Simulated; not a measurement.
**EuCd2Sb2: parallel and opposed starts**

A self-consistent run ends on one state, which hangs on the start. Several orders of EuCd2Sb2 are therefore started and their energies compared.

Program: an electronic-structure code. Level of theory: PBE with U = 6 eV on Eu f; plane-wave spin-polarised DFT, collinear, PAW, self-consistent single point; PAW set soft_1. Results are calculated unless marked as measured.

**1. The structure**

The structure is trigonal, space group P-3m1 (No. 164). Conventional cell: a = 4.744 Å, b = 4.744 Å, c = 7.705 Å, α = 90.00°, β = 90.00°, γ = 120.00°. Nearest to Eu lie 6 Sb at 3.33 Å. Nearest to Cd lie 4 Sb at 2.89 to 3.00 Å. Nearest to Sb lie 4 Cd at 2.89 to 3.00 Å and 3 Eu at 3.33 Å. Farther neighbours are not listed.

**2. Start 1: ferro +**

The density is converged from the given moments; the state reached depends on that start.

All moments start parallel, the simplest order.

Contents of input.yaml:

```yaml
crystal:
  lattice:
    - [4.7439215846, 0.0, 0.0]
    - [-2.3719607923, 4.1083566058, 0.0]
    - [0.0, 0.0, 7.70451817]
  atoms:
    - { symbol: Eu, position: [0.0, 0.0, 0.0], spin: 7.0 }
    - { symbol: Cd, position: [0.66666667, 0.33333333, 0.36530419] }
    - { symbol: Cd, position: [0.33333333, 0.66666667, 0.63469581] }
    - { symbol: Sb, position: [0.66666667, 0.33333333, 0.75441209] }
    - { symbol: Sb, position: [0.33333333, 0.66666667, 0.24558791] }
magnetization:
  spin_polarized: true
kpoints:
  mp_grid: { grid: [8, 8, 4] }
hamiltonian:
  xc: pbe
  hubbard:
    sites: [{ species: Eu, l: f, u_eff: 6.0 }]
    projectors: ortho-atomic
  pseudopotentials: { kind: paw, paw: { folder: soft_1 } }
scf:
  occupations: { method: fermi_dirac, width: 0.05 }
  lower_state_search: "off"
checkpoint:
  write: ground.run
  compress: false
  write_wavefunctions: false
  write_every: 100000
```

On the command line:

```sh
> dft run input.yaml --threads 4 --pin off --max-ram 8192MiB --backend cpu --events-out ev --progress --plain --runs-dir out
```

Numbers of over 12 decimals in the logs are rounded to 6 here.

The log of the run:

```text
Engine: dft, x86_64-unknown-linux-gnu
Pseudopotentials: kind: paw
Pseudopotential: Eu, paw, valence charge 17, recommended cutoff 420 eV (normal), soft_1/Eu.paw
Pseudopotential: Cd, paw, valence charge 20, recommended cutoff 420 eV (normal), soft_1/Cd.paw
Pseudopotential: Sb, paw, valence charge 15, recommended cutoff 420 eV (normal), soft_1/Sb.paw
Functional definition: PBE
  parameter kappa = 0.804
  parameter beta = 0.066725
  exchange = pbe_x(kappa = kappa, mu = beta*pi^2/3)
  correlation = pbe_c(beta = beta)
Crystal: 5 atoms, lattice volume = 150.159 Å³
Basis set: ecut = 420 eV, 2875 PW (Γ)
Bands: 57, of which v1, the nominal top of the filled ones, is band 44 counted from 1 (43 counted from 0)
Symmetry: 12 space group operations
Space group: P-3m1 (ITA 164), of the structure as read, at distance tolerance 5.3e-5 Å
Magnetic group: BNS 164.85 (UNI 1315), of the structure as read, at distance tolerance 5.3e-5 Å
k-points: 35 of 256
Non-local potential: Eu, projectors of the file, l = 0: 3, l = 1: 2, l = 2: 2, l = 3: 3
Non-local potential: Cd, projectors of the file, l = 0: 3, l = 1: 2, l = 2: 2, l = 3: 1
Non-local potential: Sb, projectors of the file, l = 0: 2, l = 1: 2, l = 2: 2, l = 3: 1
PAW form: soft (Blöchl's): semilocal exchange-correlation on the pseudo side does not see the compensation charge
PAW one-centre angular grid: Eu, 590 points (default); XC on 64 Gauss nodes
PAW one-centre angular grid: Cd, 590 points (default); XC on 64 Gauss nodes
PAW one-centre angular grid: Sb, 590 points (default); XC on 64 Gauss nodes
Initial density: superposition of atomic densities (chi_scale 0.1, normalization cell)
Starting moments: Σ|m| = 7 μB on 1 of 5 sites
Initial wavefunctions: pseudopotential atomic-orbital guess
Functional: x = pbe(κ = 0.804, μ = 0.219515), c = pbe(β = 0.066725)
SCF iter   1: F=—  HF=-38246.572850 eV  |F-HF|=—  |Δ(HF+E_count)|=         —  Δρ=1.53e-1 (↑1.53e-1 ↓1.12e-1)  dr2=7.53e0  dr2_m=2.37e1  M=7.011 μB ∫|m|=7.678 μB  β_m=1.00  ethr=3.10e-3  ⟨swp⟩=6.6  Hψ=14530  notcnv=0  defer=2
preconditioner: auto → Kerker (q_TF=auto, 2.491 Å⁻¹)  [metal: Δε(μ)=0.037 eV  Ē_g=9.926 eV  σ=0.050 eV  W_gap=0.18  n_scr=36 (ndim 8)  ℏωp=20.6 eV  f_vac=0.035  D(μ)=0.24/eV (n_scr^D=0)]
spin=Collinear: Kerker preconditioning applied to the charge; magnetization (m = ρ↑ − ρ↓) channel mixes plain (no charge-response kernel on spin).
SCF iter   2: F=—  HF=-38239.959292 eV  |F-HF|=—  |Δ(HF+E_count)|=    6.61e0  Δρ=3.06e-2 (↑3.06e-2 ↓1.43e-2)  dr2=3.61e0  dr2_m=4.80e-1  M=7.000 μB ∫|m|=7.396 μB  β_m=1.00  ethr=3.10e-3  ⟨swp⟩=3.0  Hψ=9145  notcnv=0  defer=416
preconditioner: auto → Resta (q_TF=auto, 2.491 Å⁻¹)  ε∞=4.9  [insulator: Δε(μ)=0.207 eV  Ē_g=10.375 eV  σ=0.050 eV  W_gap=0.77  n_scr=36 (ndim 8)  ℏωp=20.6 eV  f_vac=0.034  D(μ)=0.05/eV (n_scr^D=0)  ε∞_Penn≈4.9]
spin=Collinear: Resta preconditioning applied to the charge; magnetization (m = ρ↑ − ρ↓) channel mixes plain (no charge-response kernel on spin).
SCF iter   3: F=—  HF=-38241.549233 eV  |F-HF|=—  |Δ(HF+E_count)|=    1.59e0  Δρ=6.29e-3 (↑6.29e-3 ↓5.07e-3)  dr2=5.90e-1  dr2_m=2.27e-3  M=6.997 μB ∫|m|=7.289 μB  β_m=1.00  ethr=3.10e-3  ⟨swp⟩=4.0  Hψ=6780  notcnv=0  defer=411
SCF iter   4: F=—  HF=-38244.413875 eV  |F-HF|=—  |Δ(HF+E_count)|=    2.86e0  Δρ=3.70e-3 (↑3.35e-3 ↓3.70e-3)  dr2=5.08e-2  dr2_m=4.41e-3  M=6.994 μB ∫|m|=7.228 μB  β_m=1.00  ethr=6.78e-4  ⟨swp⟩=3.4  Hψ=8240  notcnv=0  defer=376
SCF iter   5: F=—  HF=-38246.184221 eV  |F-HF|=—  |Δ(HF+E_count)|=    1.77e0  Δρ=2.07e-3 (↑1.01e-3 ↓2.07e-3)  dr2=1.44e-2  dr2_m=1.31e-3  M=6.994 μB ∫|m|=7.214 μB  β_m=0.30  ethr=5.84e-5  ⟨swp⟩=2.5  Hψ=7659  notcnv=0  defer=376
Mixer restart at iter 5: flushing history
spin-set hold released at iteration 5 (site moments contracting): the magnetisation degrees of freedom join the quasi-Newton model from the next iteration; the mixer history was flushed
SCF iter   6: F=—  HF=-38246.731490 eV  |F-HF|=—  |Δ(HF+E_count)|=   5.47e-1  Δρ=2.18e-3 (↑1.31e-3 ↓2.18e-3)  dr2=6.65e-3  dr2_m=3.48e-3  M=6.993 μB ∫|m|=7.206 μB  β_m=0.61  ethr=1.66e-5  ⟨swp⟩=2.5  Hψ=7271  notcnv=0  defer=376
SCF iter   7: F=—  HF=-38247.430321 eV  |F-HF|=—  |Δ(HF+E_count)|=   6.99e-1  Δρ=1.06e-3 (↑1.01e-3 ↓1.06e-3)  dr2=7.89e-4  dr2_m=1.34e-3  M=6.993 μB ∫|m|=7.198 μB  β_m=0.72  ethr=7.64e-6  ⟨swp⟩=3.5  Hψ=8919  notcnv=0  defer=378
SCF iter   8: F=—  HF=-38247.434031 eV  |F-HF|=—  |Δ(HF+E_count)|=   3.71e-3  Δρ=7.49e-4 (↑7.49e-4 ↓2.43e-4)  dr2=6.88e-4  dr2_m=2.86e-4  M=6.993 μB ∫|m|=7.197 μB  β_m=0.78  ethr=9.07e-7  ⟨swp⟩=2.1  Hψ=6336  notcnv=0  defer=378
SCF iter   9: F=—  HF=-38247.434187 eV  |F-HF|=—  |Δ(HF+E_count)|=   1.56e-4  Δρ=2.72e-4 (↑2.72e-4 ↓1.01e-4)  dr2=2.10e-4  dr2_m=1.92e-5  M=6.993 μB ∫|m|=7.200 μB  β_m=0.64  ethr=7.90e-7  ⟨swp⟩=2.1  Hψ=6412  notcnv=0  defer=378
SCF iter  10: F=—  HF=-38247.434160 eV  |F-HF|=—  |Δ(HF+E_count)|=   2.72e-5  Δρ=1.02e-4 (↑1.02e-4 ↓5.91e-5)  dr2=5.69e-5  dr2_m=2.30e-6  M=6.993 μB ∫|m|=7.199 μB  β_m=0.82  ethr=2.41e-7  ⟨swp⟩=2.0  Hψ=5623  notcnv=0  defer=378
SCF iter  11: F=—  HF=-38247.434200 eV  |F-HF|=—  |Δ(HF+E_count)|=   4.04e-5  Δρ=4.54e-5 (↑4.54e-5 ↓3.98e-5)  dr2=1.62e-5  dr2_m=1.28e-7  M=6.993 μB ∫|m|=7.199 μB  β_m=0.80  ethr=6.54e-8  ⟨swp⟩=2.0  Hψ=5465  notcnv=0  defer=378
SCF iter  12: F=—  HF=-38247.434216 eV  |F-HF|=—  |Δ(HF+E_count)|=   1.56e-5  Δρ=7.62e-6 (↑7.62e-6 ↓6.44e-6)  dr2=4.13e-7  dr2_m=2.86e-8  M=6.993 μB ∫|m|=7.199 μB  β_m=0.82  ethr=1.87e-8  ⟨swp⟩=2.0  Hψ=5373  notcnv=0  defer=378
SCF iter  13: F=-38247.434217 eV  HF=-38247.434217 eV  |F-HF|=1.06e-7  |Δ(HF+E_count)|=   1.21e-6  Δρ=2.39e-6 (↑2.08e-6 ↓2.39e-6)  dr2=3.45e-8  dr2_m=1.23e-9  M=6.993 μB ∫|m|=7.199 μB  ethr=1.15e-10  ⟨swp⟩=14.4  Hψ=20766  notcnv=0
SCF 1 converged in 13 iterations: F = -38247.434217 eV  dr2 = 3.45e-8
  greatest PAW one-centre occupation: 1.001 electrons in one spin orbital (limit 2), on the Eu atom at site 0 (counted from 0), in its partial waves of l = 0
SCF converged after 13 iterations
Magnetization: 6.9928 μB (46.9964 up, 40.0036 down)
Absolute magnetization: 7.2011 μB (∫|ρ↑−ρ↓|, with the PAW one-centre terms)
Spin contamination: 0.0236 ħ² per cell (⟨S²⟩ above its minimum at these occupations)
Per-site moments (μB) at R_I (Å): [(6.951262, 1.373184), (-0.00716321, 1.192142), (-0.00716321, 1.192142), (-0.024508, 1.192142), (-0.024508, 1.192142)]
Free energy (F): -38247.434217 eV
Harris-Foulkes:  -38247.434217 eV  (|F-HF|=1.06e-7)
Internal energy: -38247.432320 eV  (E = F + TS)
E sigma→0 (E₀):  -38247.433269 eV
Entropy (-TS):   -0.001897 eV (-0.379 meV/atom)
Fermi energy:    10.450110 eV
--- Per-component energies (eV) ---
  E_band       = -1291.071036
  E_kinetic    = 1499.299049
  E_local      = -12880.442163  (includes V_loc(G=0)·N_el)
  E_nonlocal   = 1704.158784
  E_hartree    = 5669.672657
  E_xc         = -656.166357
  E_vxc        = -743.602433  (∫ρ·V_xc dr)
  E_hubbard    = 0.118815  (on-site DFT+U / exact-exchange correction)
  E_vhub       = -20.692672  (the Hubbard potential's part of the band-sum identity)
  E_paw        = -23759.701531  (= ΣΔE_a)
  E_vpaw       = -2189.137807  (= ΣTr[D̂ρ^β])
  E_aug_tail   = 0.000966  (compensation charges beyond the density's cutoff)
  E_ewald      = -9824.372541
  E_smearing   = -0.001897  (= −TS)
  E_closure    = -0.000000  (closes the sum)
  Σ components = -38247.434217   (vs F -38247.434217, Δ=0.00e0)
Occupation matrices written to <dir>
```

Run time: 8 s. Hardware: 4 threads of Intel Xeon 6975P-C (Granite Rapids), shared host; peak memory 0.89 GiB; 27 s of CPU time.

Site moment by atom:

```
atom  site moment (μB)
 Eu1              6.95
 Cd2             -0.01
 Cd3             -0.01
 Sb4             -0.02
 Sb5             -0.02
```

The run ends ferromagnetic, with moments up to 6.95 μB.

**3. Run 2 (antiferro q=(0,1/2,0) +−)**

Wavevectors q are in fractions of the reciprocal vectors of the first cell as typed.

Opposed moments come next; the k mesh has the same density, so that energies compare.

The cell is doubled to 10 atoms to hold this order.

input.yaml, the sections that differ from step 2:

```yaml
crystal:
  lattice:
    - [4.7439215846, 0.0, 0.0]
    - [-4.7439215846, 8.2167132116, 0.0]
    - [0.0, 0.0, 7.70451817]
  atoms:
    - { symbol: Eu, position: [0.0, 0.0, 0.0], spin: 7.0 }
    - { symbol: Eu, position: [0.0, 0.5, 0.0], spin: -7.0 }
    - { symbol: Cd, position: [0.66666667, 0.166666665, 0.36530419] }
    - { symbol: Cd, position: [0.66666667, 0.666666665, 0.36530419] }
    - { symbol: Cd, position: [0.33333333, 0.333333335, 0.63469581] }
    - { symbol: Cd, position: [0.33333333, 0.833333335, 0.63469581] }
    - { symbol: Sb, position: [0.66666667, 0.166666665, 0.75441209] }
    - { symbol: Sb, position: [0.66666667, 0.666666665, 0.75441209] }
    - { symbol: Sb, position: [0.33333333, 0.333333335, 0.24558791] }
    - { symbol: Sb, position: [0.33333333, 0.833333335, 0.24558791] }
kpoints:
  mp_grid: { grid: [8, 4, 4] }
# magnetization, hamiltonian, scf, checkpoint: as in step 2
```

The log of the run:

```text
[...]
Crystal: 10 atoms, lattice volume = 300.318 Å³
Basis set: ecut = 420 eV, 5813 PW (Γ)
Bands: 113, of which v1, the nominal top of the filled ones, is band 87 counted from 1 (86 counted from 0)
Symmetry: 4 space group operations
[...]
k-points: 46 of 128
[...]
Starting moments: Σ|m| = 14 μB on 2 of 10 sites
Starting magnetic order: antiferromagnet; a translation exchanges its spin sublattices: spin-degenerate at every k-point
[...]
SCF iter   1: F=—  HF=-76493.259746 eV  |F-HF|=—  |Δ(HF+E_count)|=         —  Δρ=1.34e-1 (↑1.34e-1 ↓1.34e-1)  dr2=1.52e1  dr2_m=4.74e1  M=0.000 μB ∫|m|=15.155 μB  β_m=1.00  ethr=3.10e-3  ⟨swp⟩=6.0  Hψ=18979  notcnv=0  defer=16
[...]
SCF iter  13: F=-76494.868262 eV  HF=-76494.868262 eV  |F-HF|=1.02e-7  |Δ(HF+E_count)|=   1.53e-6  Δρ=1.80e-6 (↑1.80e-6 ↓1.80e-6)  dr2=6.21e-8  dr2_m=1.54e-9  M=0.000 μB ∫|m|=14.352 μB  ethr=5.75e-11  ⟨swp⟩=14.2  Hψ=32380  notcnv=0
SCF 1 converged in 13 iterations: F = -76494.868262 eV  dr2 = 6.21e-8
[...]
SCF converged after 13 iterations
Magnetization: 0.0000 μB (87.0000 up, 87.0000 down)
Absolute magnetization: 14.3562 μB (∫|ρ↑−ρ↓|, with the PAW one-centre terms)
[...]
Per-site moments (μB) at R_I (Å): [(6.956573, 1.373184), (-6.956573, 1.373184), (0.00304857, 1.192142), (-0.00304857, 1.192142), (-0.00304857, 1.192142), (0.00304857, 1.192142), (-0.00216921, 1.192142), (0.00216921, 1.192142), (0.00216921, 1.192142), (-0.00216921, 1.192142)]
Free energy (F): -76494.868262 eV
[...]
Internal energy: -76494.864729 eV  (E = F + TS)
E sigma→0 (E₀):  -76494.866496 eV
Entropy (-TS):   -0.003534 eV (-0.353 meV/atom)
Fermi energy:    10.452204 eV
[...]
Occupation matrices written to <dir>
```

Elapsed: 25 s, on 4 threads; peak memory 2.6 GiB; 96 s of CPU time.

Site moment by atom:

```
atom  site moment (μB)
 Eu1              6.96
 Eu2             -6.96
 Cd3              0.00
 Cd4              0.00
 Cd5              0.00
 Cd6              0.00
 Sb7              0.00
 Sb8              0.00
 Sb9              0.00
Sb10              0.00
```

The run ends antiferromagnetic, with moments up to 6.96 μB.

**4. The states side by side**

Lowest of the starts tried; no proof of the ground state. Ranking, by row:

| typed order | final state | order kept | energy over the lowest (meV an atom) | energy (meV a magnetic atom) | largest moment (μB) | net moment (μB a cell) | atoms |
| --- | --- | --- | --- | --- | --- | --- | --- |
| ferro + | ferromagnetic | yes | 0 | 0 | 6.951 | 6.993 | 5 |
| antiferro q=(0,1/2,0) +- | antiferromagnetic | yes | 0.017 | 0.086 | 6.957 | 0 | 10 |

**5. What came out**

```json
{
 "lowest state found": "ferromagnetic (typed ferro +)",
 "largest site moment in that state": "6.95 μB",
 "net moment a cell in that state": "6.99 μB",
 "next state": "antiferromagnetic, 0.0859 meV a magnetic atom higher"
}
```

Of the runs that finished, the ferromagnetic state from the start «ferro +» lies lowest, with moments up to 6.95 μB, 0.086 meV a magnetic atom below the next, an antiferromagnetic state. The two lowest states lie so close that the mesh, the functional or spin–orbit coupling could swap them. The moments on Eu change by no more than 1 % between the orders, so they keep their size. These are free energies at a smearing of 0.05 eV; extrapolated to zero width the step to the next state is 0.0208 meV a magnetic atom.

**Limits.** Only free energies at a smearing of 0.05 eV are compared; with states at the Fermi level the differences shift at zero width. Only 2 distinct end states were reached, which is no proof of the ground state: further patterns and wavevectors are not in the ranking. The cell is a computed entry of a database, at its computed volume; whether it is the phase that this substance takes at low temperature was not checked, so the results belong to this structure alone. The program's own search for lower states was off in the run that this rests on. The 4f shell is half filled, so it carries no orbital moment to first order.

[Logs and program files are shortened in this print: banners, set-up blocks, solver, clock and traceback lines can be left out without a mark of their own.]

[Logs are printed without paths, hosts, clocks, repeated set-up lines and the standing remarks that a program may print on its own settings, such as how far it seeks lower states.]

[Hosts, paths, dates, database ids (printed as entryN), source tags and the programs' standing remarks are cut or masked in the printed files.]

[Where a cell is said to come from a database of computed structures, the database is the Materials Project.]
